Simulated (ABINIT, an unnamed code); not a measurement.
# MoSe2 (P6_3/mmc): G0W0 with ABINIT, start to end

How does a plane-wave GW calculation on MoSe2 (P6_3/mmc) run from the first input to the gap?

Calculated with ABINIT 10.8.3; PBE and many-body steps on it, plane waves.

The database entry behind the starting cell has ideal inner coordinates that were not refined, so it need not match the best structure at ambient conditions.

## 1. Set-up

Symmetry: P6_3/mmc, No. 194, hexagonal system. The conventional cell has a = 3.288 Å, b = 3.288 Å, c = 12.900 Å, α = 90.00°, β = 90.00°, γ = 120.00°. Mo has 6 Se at 2.49 Å nearest. Se has 3 Mo at 2.49 Å nearest. Farther neighbours and most contacts between anions are not listed.

As a file:

```cif
data_structure
_symmetry_space_group_name_H-M 'P 1'
_symmetry_Int_Tables_number 1
_cell_length_a 3.2880
_cell_length_b 3.2880
_cell_length_c 12.9000
_cell_angle_alpha 90.000
_cell_angle_beta 90.000
_cell_angle_gamma 120.000
_cell_volume 120.78
loop_
_atom_site_label
_atom_site_type_symbol
_atom_site_fract_x
_atom_site_fract_y
_atom_site_fract_z
_atom_site_occupancy
Mo1 Mo 0.33333 0.66667 0.25000 1
Mo2 Mo 0.66667 0.33333 0.75000 1
Se3 Se 0.33333 0.66667 0.62500 1
Se4 Se 0.66667 0.33333 0.12500 1
Se5 Se 0.33333 0.66667 0.87500 1
Se6 Se 0.66667 0.33333 0.37500 1
```

The cell and positions come from the Crystallography Open Database and are kept as given unless a step says otherwise.

## 2. Ground state

This step: ABINIT 10.8.3; DFT, PBE, plane waves, norm-conserving pseudopotentials.

The ground-state density comes first.

File run.abi:

```
acell 3*1.0 Angstrom
rprim 
  3.287999999975 0.000000000006 0.000000000000
  -1.643999999993 2.847491527619 0.000000000000
  0.000000000000 0.000000000000 12.900000000000
ntypat 2
znucl 42 34
natom 6
typat 1 1 2 2 2 2
xred 
  0.333333333333 0.666666666667 0.250000000000
  0.666666666667 0.333333333333 0.750000000000
  0.333333333333 0.666666666667 0.625000000000
  0.666666666667 0.333333333333 0.125000000000
  0.333333333333 0.666666666667 0.875000000000
  0.666666666667 0.333333333333 0.375000000000
pp_dirpath "pseudos"
pseudos "Mo.upf, Se.upf"
ecut 48
ngkpt 6 6 2
nshiftk 1
shiftk 0 0 0
kptopt 1
chksymbreak 0
nband 69
occopt 1
tolvrs 1e-10
nstep 60
prtwf 0
optforces 0
optstress 0
indata_prefix "in"
outdata_prefix "out"
tmpdata_prefix "tmp"
```

Run with:

```sh
> OMP_NUM_THREADS=1 mpirun -n 8 abinit run.abi > log
```

Numbers of over 12 decimals in the logs are rounded to 6 here.

The log of the run:

```text
.Version 10.8.3 of ABINIT. v10.8.2 released Aug 2026.

 Symmetries : space group P6_3/m m c (#194); Bravais hP (primitive hexag.)
================================================================================
 Values of the parameters that define the memory need of the present run
     intxc =       0    ionmov =       0      iscf =       7    lmnmax =       6
     lnmax =       6     mgfft =     160  mpssoang =       3    mqgrid =    7603
     natom =       6  nloc_mem =       1    nspden =       1   nspinor =       1
    nsppol =       1      nsym =      24    n1xccc =    2501    ntypat =       2
    occopt =       1   xclevel =       2
-    mband =          69        mffmem =           1         mkmem =           2
       mpw =       12975          nfft =      256000          nkpt =          14
================================================================================
  Rough estimation (10% accuracy) of disk space for files :
================================================================================

--------------------------------------------------------------------------------
------------- Echo of variables that govern the present computation ------------
--------------------------------------------------------------------------------
 -outvars: echo values of preprocessed input variables --------
            acell      1.8897261259E+00  1.8897261259E+00  1.8897261259E+00 Bohr

      chksymbreak           0
             ecut      4.80000000E+01 Hartree
-          fftalg         312

              ixc     -101130
              kpt      0.00000000E+00  0.00000000E+00  0.00000000E+00
                       1.66666667E-01  0.00000000E+00  0.00000000E+00
                       3.33333333E-01  0.00000000E+00  0.00000000E+00
                       5.00000000E-01  0.00000000E+00  0.00000000E+00
                       1.66666667E-01  1.66666667E-01  0.00000000E+00
                       3.33333333E-01  1.66666667E-01  0.00000000E+00
                       3.33333333E-01  3.33333333E-01  0.00000000E+00
                       0.00000000E+00  0.00000000E+00  5.00000000E-01
                       1.66666667E-01  0.00000000E+00  5.00000000E-01
                       3.33333333E-01  0.00000000E+00  5.00000000E-01
                       5.00000000E-01  0.00000000E+00  5.00000000E-01
[...]
kptrlatt        6    0    0      0    6    0      0    0    2
          kptrlen      3.72805170E+01
P           mkmem           2
            natom           6
            nband          69
            ngfft          40      40     160
             nkpt          14
            nstep          60
             nsym          24
           ntypat           2
              occ      2.000000  2.000000  2.000000  2.000000  2.000000  2.000000
                       2.000000  2.000000  2.000000  2.000000  2.000000  2.000000
                       2.000000  2.000000  2.000000  2.000000  2.000000  2.000000
                       2.000000  2.000000  2.000000  2.000000  2.000000  2.000000
                       2.000000  2.000000  2.000000  2.000000  2.000000  2.000000
                       2.000000  2.000000  2.000000  2.000000  2.000000  2.000000
                       2.000000  2.000000  2.000000  2.000000  2.000000  2.000000
                       2.000000  2.000000  2.000000  2.000000  2.000000  2.000000
                       2.000000  2.000000  2.000000  2.000000  2.000000  2.000000
                       2.000000  2.000000  2.000000  2.000000  2.000000  2.000000
                       2.000000  2.000000  0.000000  0.000000  0.000000  0.000000
[...]
optforces           0
        optstress           0
            prtwf           0
            rprim      3.2880000000E+00  6.0000000000E-12  0.0000000000E+00
[...]
spgroup         194

           tolvrs      1.00000000E-10

             xred      3.3333333333E-01  6.6666666667E-01  2.5000000000E-01
[...]
znucl       42.00000   34.00000

================================================================================

 chkinp: Checking input parameters for consistency.

================================================================================
== DATASET  1 ==================================================================
-   mpi_nproc: 8, omp_nthreads: 1 (-1 if OMP is not activated)

--- !DatasetInfo
iteration_state: {dtset: 1, }
dimensions: {natom: 6, nkpt: 14, mband: 69, nsppol: 1, nspinor: 1, nspden: 1, mpw: 12975, }
cutoff_energies: {ecut:  48.0, pawecutdg:  -1.0, }
electrons: {nelect:   1.24000000E+02, charge:   0.00000000E+00, occopt:   1.00000000E+00, tsmear:   1.00000000E-02, }

 Real(R)+Recip(G) space primitive vectors, cartesian coordinates (Bohr,Bohr^-1):
 R(1)=  6.2134195  0.0000000  0.0000000  G(1)=  0.1609420  0.0929199  0.0000000
 R(2)= -3.1067098  5.3809791  0.0000000  G(2)=  0.0000000  0.1858398  0.0000000
 R(3)=  0.0000000  0.0000000 24.3774670  G(3)=  0.0000000  0.0000000  0.0410215
 Unit cell volume ucvol=  8.1504307E+02 bohr^3
 Angles (23,13,12)=  9.00000000E+01  9.00000000E+01  1.20000000E+02 degrees

 getcut: wavevector=  0.0000  0.0000  0.0000  ngfft=  40  40 160
         ecut(hartree)=     48.000   => boxcut(ratio)=   2.06416

--- Pseudopotential description ------------------------------------------------
[...]
- Se Generated using ONCVPSP code by D. R. Hamann
- 34.00000  24.00000  171031                  znucl, zion, pspdat
12 -101130 2 -1 1214                          pspcod,pspxc,lmax,lloc,mmax
     nproj     2     2     2
  pspatm : epsatm=   25.39064422
         --- l  ekb(1:nproj) -->
[...]
pspatm: atomic psp has been read  and splines computed

   1.65510802E+04                                ecore*ucvol(ha*bohr**3)
--------------------------------------------------------------------------------

_setup2: Arith. and geom. avg. npw (full set) are   12945.375   12945.360

================================================================================

--- !BeginCycle
iteration_state: {dtset: 1, }
solver: {iscf: 7, nstep: 60, nline: 4, wfoptalg: 0, }
tolerances: {tolvrs: 1.00E-10, }

     iter   Etot(hartree)      deltaE(h)  residm     vres2
 ETOT  1  -1486.8635620412    -1.487E+03 1.822E+00 2.025E+03
 ETOT  2  -1493.2936455884    -6.430E+00 5.524E-02 9.342E+03
 ETOT  3  -1493.7299686256    -4.363E-01 6.495E-02 1.810E+02
 ETOT  4  -1493.7381796920    -8.211E-03 3.814E-03 1.705E+02
 ETOT  5  -1493.7440826639    -5.903E-03 1.907E-03 2.905E+01
 ETOT  6  -1493.7464029326    -2.320E-03 2.011E-03 5.223E+00
 ETOT  7  -1493.7466431633    -2.402E-04 8.863E-04 1.761E-02
 ETOT  8  -1493.7466446434    -1.480E-06 1.385E-03 5.955E-03
 ETOT  9  -1493.7466449294    -2.859E-07 6.508E-04 6.905E-04
 ETOT 10  -1493.7466450125    -8.318E-08 8.739E-04 2.458E-06
 ETOT 11  -1493.7466450130    -4.297E-10 4.130E-04 8.419E-07
 ETOT 12  -1493.7466450130    -3.001E-11 5.445E-04 2.505E-08
 ETOT 13  -1493.7466450129     1.007E-10 2.677E-04 8.338E-10
 ETOT 14  -1493.7466450129     3.502E-11 3.224E-04 9.259E-12

 At SCF step   14       vres2   =  9.26E-12 < tolvrs=  1.00E-10 =>converged.

--- !ResultsGS
iteration_state: {dtset: 1, }
comment   : Summary of ground state results
lattice_vectors:
- [  6.2134195,   0.0000000,   0.0000000, ]
- [ -3.1067098,   5.3809791,   0.0000000, ]
- [  0.0000000,   0.0000000,  24.3774670, ]
lattice_lengths: [   6.21342,    6.21342,   24.37747, ]
lattice_angles: [ 90.000,  90.000, 120.000, ] # degrees, (23, 13, 12)
lattice_volume:   8.1504307E+02
convergence: {deltae:  3.502E-11, res2:  9.259E-12, residm:  3.224E-04, diffor:  0.000E+00, }
etotal    :  -1.49374665E+03
entropy   :   0.00000000E+00
fermie    :   3.39518913E-01
cartesian_stress_tensor: null
pressure_GPa: null
xred      :
- [  3.3333E-01,   6.6667E-01,   2.5000E-01, Mo]
- [  6.6667E-01,   3.3333E-01,   7.5000E-01, Mo]
- [  3.3333E-01,   6.6667E-01,   6.2500E-01, Se]
- [  6.6667E-01,   3.3333E-01,   1.2500E-01, Se]
- [  3.3333E-01,   6.6667E-01,   8.7500E-01, Se]
- [  6.6667E-01,   3.3333E-01,   3.7500E-01, Se]
cartesian_forces: null
force_length_stats: {min: null, max: null, mean: null, }

 Integrated electronic density in atomic spheres:
 ------------------------------------------------
 Atom  Sphere_radius  Integrated_density
[...]
================================================================================

 ----iterations are completed or convergence reached----

 Mean square residual over all n,k,spin=   10.798E-07; max=  32.237E-05
 reduced coordinates (array xred) for    6 atoms
[...]
0.666666666667      0.333333333333      0.750000000000
       0.333333333333      0.666666666667      0.625000000000
       0.666666666667      0.333333333333      0.125000000000
       0.333333333333      0.666666666667      0.875000000000
       0.666666666667      0.333333333333      0.375000000000
 rms dE/dt=  0.0000E+00; max dE/dt=  0.0000E+00; dE/dt below (all hartree)
    1       0.000000000000      0.000000000000      0.000000000000
    2       0.000000000000      0.000000000000      0.000000000000
    3       0.000000000000      0.000000000000      0.000000000000
    4       0.000000000000      0.000000000000      0.000000000000
    5       0.000000000000      0.000000000000      0.000000000000
    6       0.000000000000      0.000000000000      0.000000000000

 cartesian coordinates (angstrom) at end:
    1     -3.67e-12     1.898328     3.225000
    2      1.644000     0.949164     9.675000
    3     -3.67e-12     1.898328     8.062500
    4      1.644000     0.949164     1.612500
    5     -3.67e-12     1.898328    11.287500
    6      1.644000     0.949164     4.837500
 length scales=  1.889726125908  1.889726125908  1.889726125908 bohr
              =  1.000000000000  1.000000000000  1.000000000000 angstroms
 prteigrs : about to open file out_EIG
 Fermi (or HOMO) energy (hartree) =   0.33952   Average Vxc (hartree)=  -0.41331
 Eigenvalues (hartree) for nkpt=  14  k points:
 kpt#   1, nband= 69, wtk=  0.01389, kpt=  0.0000  0.0000  0.0000 (reduced coord)
  -7.31439   -7.31439   -7.31439   -7.31439   -5.09091   -5.09091   -5.09091   -5.09091
  -5.09091   -5.09091   -5.09091   -5.09091   -5.08888   -5.08887   -5.08887   -5.08887
  -1.91317   -1.91317   -1.42314   -1.42314   -1.42314   -1.42314   -1.42312   -1.42312
  -1.42312   -1.42312   -1.42140   -1.42140   -1.42139   -1.42139   -1.42135   -1.42135
  -1.42134   -1.42134   -1.42072   -1.42072   -1.42060   -1.42059   -0.96432   -0.96432
  -0.95759   -0.95759   -0.95759   -0.95759   -0.21477   -0.20622   -0.17406   -0.16041
   0.09477    0.13209    0.21805    0.23185    0.23185    0.23232    0.23232    0.27096
   0.27096    0.27239    0.27239    0.29986    0.30735    0.33952    0.42825    0.42828
   0.43012    0.43013    0.43865    0.43873    0.44508
 prteigrs : prtvol=0 or 1, do not print more k-points.

--- !EnergyTerms
iteration_state     : {dtset: 1, }
comment             : Components of total free energy in Hartree
kinetic             :  6.29877997761880E+02
hartree             :  5.82293528633950E+02
xc                  : -1.36178660014496E+02
Ewald energy        : -7.00233141296774E+02
psp_core            :  2.03070005307541E+01
local_psp           : -1.56060132518166E+03
non_local_psp       : -3.29212045446514E+02
total_energy        : -1.49374664501286E+03
total_energy_eV     : -4.06469169110831E+04
band_energy         : -2.51931607904723E+02

== END DATASET(S) ==============================================================
================================================================================

 -outvars: echo values of variables after computation  --------
           etotal     -1.4937466450E+03
            nband          69
             nkpt          14
          spgroup         194
 [... the other variables as echoed above ...]

 Calculation completed.
```

Run time: 4.5 min. Hardware: 8 MPI ranks of Arm Neoverse N1, shared host; peak memory 1.3 GiB.

This step gave:

```yaml
total_energy: -40646.9169 eV
gap: 0.8933 eV
k_of_the_valence_top: 0, 0, 0
k_of_the_conduction_bottom: 0.3333, 0.3333, 0
least_direct_gap: 1.376 eV
```

The gap is indirect, with the least direct gap 0.48 eV higher.

## 3. Empty states on the mesh, 3×3×1 mesh, 186 bands

The sums over transitions need many empty states on a uniform mesh; this step solves for them.

Changes to run.abi since step 2:

```diff
@@ -19,3 +19,3 @@
 ecut 48
-ngkpt 6 6 2
+ngkpt 3 3 1
 nshiftk 1
@@ -24,9 +24,10 @@
 chksymbreak 0
-nband 69
-occopt 1
-tolvrs 1e-10
+iscf -2
+irdden 1
+istwfk *1
+nband 186
+nbdbuf 16
+tolwfr 1e-09
 nstep 60
-prtwf 0
-optforces 0
-optstress 0
+prtvol 0
 indata_prefix "in"
```

The log of the run:

```text
.Version 10.8.3 of ABINIT. v10.8.2 released Aug 2026.

 Symmetries : space group P6_3/m m c (#194); Bravais hP (primitive hexag.)
[... echo of the input left out ...]
== DATASET  1 ==================================================================
-   mpi_nproc: 8, omp_nthreads: 1 (-1 if OMP is not activated)
-    --> not optimal distribution: autoparal keyword recommended in input file <--

--- !DatasetInfo
iteration_state: {dtset: 1, }
dimensions: {natom: 6, nkpt: 3, mband: 186, nsppol: 1, nspinor: 1, nspden: 1, mpw: 12966, }
cutoff_energies: {ecut:  48.0, pawecutdg:  -1.0, }
electrons: {nelect:   1.24000000E+02, charge:   0.00000000E+00, occopt:   1.00000000E+00, tsmear:   1.00000000E-02, }

 Real(R)+Recip(G) space primitive vectors, cartesian coordinates (Bohr,Bohr^-1):
 R(1)=  6.2134195  0.0000000  0.0000000  G(1)=  0.1609420  0.0929199  0.0000000
 R(2)= -3.1067098  5.3809791  0.0000000  G(2)=  0.0000000  0.1858398  0.0000000
 R(3)=  0.0000000  0.0000000 24.3774670  G(3)=  0.0000000  0.0000000  0.0410215
 Unit cell volume ucvol=  8.1504307E+02 bohr^3
 Angles (23,13,12)=  9.00000000E+01  9.00000000E+01  1.20000000E+02 degrees

 getcut: wavevector=  0.0000  0.0000  0.0000  ngfft=  40  40 160
         ecut(hartree)=     48.000   => boxcut(ratio)=   2.06416

--- Pseudopotential description ------------------------------------------------
- Mo Generated using ONCVPSP code by D. R. Hamann
- 42.00000  14.00000  171031                  znucl, zion, pspdat
12 -101130 2 -1 1640                          pspcod,pspxc,lmax,lloc,mmax
     nproj     2     2     2
  pspatm : epsatm=   15.95693798
         --- l  ekb(1:nproj) -->
             0   13.833287    1.350687
             1    8.015347    1.134034
             2    2.765699    0.969071
 pspatm: atomic psp has been read  and splines computed

- Se Generated using ONCVPSP code by D. R. Hamann
- 34.00000  24.00000  171031                  znucl, zion, pspdat
12 -101130 2 -1 1214                          pspcod,pspxc,lmax,lloc,mmax
     nproj     2     2     2
  pspatm : epsatm=   25.39064422
         --- l  ekb(1:nproj) -->
[...]
pspatm: atomic psp has been read  and splines computed

--------------------------------------------------------------------------------

================================================================================
 prteigrs : about to open file out_EIG
 Non-SCF case, kpt    1 (  0.00000  0.00000  0.00000), residuals and eigenvalues=
  3.35E-10  2.82E-10  3.21E-10  2.67E-10  5.59E-10  4.41E-10  5.81E-10  5.31E-10
  5.87E-10  5.32E-10  5.30E-10  4.50E-10  4.11E-10  6.10E-10  3.58E-10  3.84E-10
  2.82E-10  2.80E-10  5.03E-10  5.21E-10  4.47E-10  5.34E-10  5.52E-10  3.81E-10
[...]
1.30E-03  1.50E-04
 -7.3144E+00 -7.3144E+00 -7.3144E+00 -7.3144E+00 -5.0909E+00 -5.0909E+00
 -5.0909E+00 -5.0909E+00 -5.0909E+00 -5.0909E+00 -5.0909E+00 -5.0909E+00
 -5.0889E+00 -5.0889E+00 -5.0889E+00 -5.0889E+00 -1.9132E+00 -1.9132E+00
[...]
2.1177E+00  2.1177E+00  2.1264E+00  2.1336E+00  2.1376E+00  2.1376E+00
  2.1534E+00  2.1534E+00  2.1692E+00  2.2239E+00  2.2296E+00  2.2491E+00
 prteigrs : prtvol=0 or 1, do not print more k-points.

--- !ResultsGS
iteration_state: {dtset: 1, }
comment   : Summary of ground state results
lattice_vectors:
- [  6.2134195,   0.0000000,   0.0000000, ]
- [ -3.1067098,   5.3809791,   0.0000000, ]
- [  0.0000000,   0.0000000,  24.3774670, ]
lattice_lengths: [   6.21342,    6.21342,   24.37747, ]
lattice_angles: [ 90.000,  90.000, 120.000, ] # degrees, (23, 13, 12)
lattice_volume:   8.1504307E+02
convergence: {deltae:  0.000E+00, res2:  0.000E+00, residm:  9.899E-10, diffor:  0.000E+00, }
etotal    :  -1.49374665E+03
entropy   :   0.00000000E+00
fermie    :   3.39518913E-01
cartesian_stress_tensor: null
pressure_GPa: null
xred      :
- [  3.3333E-01,   6.6667E-01,   2.5000E-01, Mo]
- [  6.6667E-01,   3.3333E-01,   7.5000E-01, Mo]
- [  3.3333E-01,   6.6667E-01,   6.2500E-01, Se]
- [  6.6667E-01,   3.3333E-01,   1.2500E-01, Se]
- [  3.3333E-01,   6.6667E-01,   8.7500E-01, Se]
- [  6.6667E-01,   3.3333E-01,   3.7500E-01, Se]
cartesian_forces: null
force_length_stats: {min: null, max: null, mean: null, }

 Integrated electronic density in atomic spheres:
 ------------------------------------------------
 Atom  Sphere_radius  Integrated_density
[...]
================================================================================

 ----iterations are completed or convergence reached----

 Mean square residual over all n,k,spin=   53.208E-11; max=  98.985E-11
 reduced coordinates (array xred) for    6 atoms
[...]
0.333333333333      0.666666666667      0.875000000000
       0.666666666667      0.333333333333      0.375000000000

 cartesian coordinates (angstrom) at end:
    1     -3.67e-12     1.898328     3.225000
    2      1.644000     0.949164     9.675000
    3     -3.67e-12     1.898328     8.062500
    4      1.644000     0.949164     1.612500
    5     -3.67e-12     1.898328    11.287500
    6      1.644000     0.949164     4.837500
 length scales=  1.889726125908  1.889726125908  1.889726125908 bohr
              =  1.000000000000  1.000000000000  1.000000000000 angstroms
 prteigrs : about to open file out_EIG
 Eigenvalues (hartree) for nkpt=   3  k points:
 kpt#   1, nband=186, wtk=  0.11111, kpt=  0.0000  0.0000  0.0000 (reduced coord)
[...]
1.98047    1.98047    1.99553    1.99553    2.01933    2.03229    2.11768    2.11768
   2.12644    2.13361    2.13762    2.13762    2.15340    2.15341    2.16916    2.22392
   2.22960    2.24911
 prteigrs : prtvol=0 or 1, do not print more k-points.

== END DATASET(S) ==============================================================
================================================================================

 -outvars: echo values of variables after computation  --------
            nband         186
             nkpt           3
          spgroup         194
 [... the other variables as echoed above ...]

 Calculation completed.
```

The job ended after 4.4 min (8 MPI ranks; peak memory 0.79 GiB; 35 min of CPU time).

This step gave:

```yaml
gap: 0.8933 eV
k_of_the_valence_top: 0, 0, 0
k_of_the_conduction_bottom: 0.3333, 0.3333, 0
least_direct_gap: 1.376 eV
k_points_computed: 3
lowest_point_of_the_top_converged_band_above_the_valence_top: 42.61 eV
```

On this mesh the gap is 0.893 eV.

(Part 1 of 2 ends here.)

[Paths, hosts, dates, memory and timing lines, banners, echoed tables and standing remarks are left out of the program output.]

[Logs are printed without paths, hosts, clocks, repeated set-up lines and the standing remarks that a program may print on its own settings, such as how far it seeks lower states.]

[Runs of the session that timed out or met a known fault of the program may be left out.]

[Hosts, paths, dates, database ids (printed as entryN), source tags and the programs' standing remarks are cut or masked in the printed files.]

[G0W0 gaps are taken among the corrected bands and points alone; a level outside them can change the order at an edge.]

[Where the unnamed code stands beside ABINIT at settings called matched, ABINIT's density can come from a denser mesh and the files from another edition; pairs whose starting gaps differed by over 0.03 eV were left out, so agreement reads better than it is.]
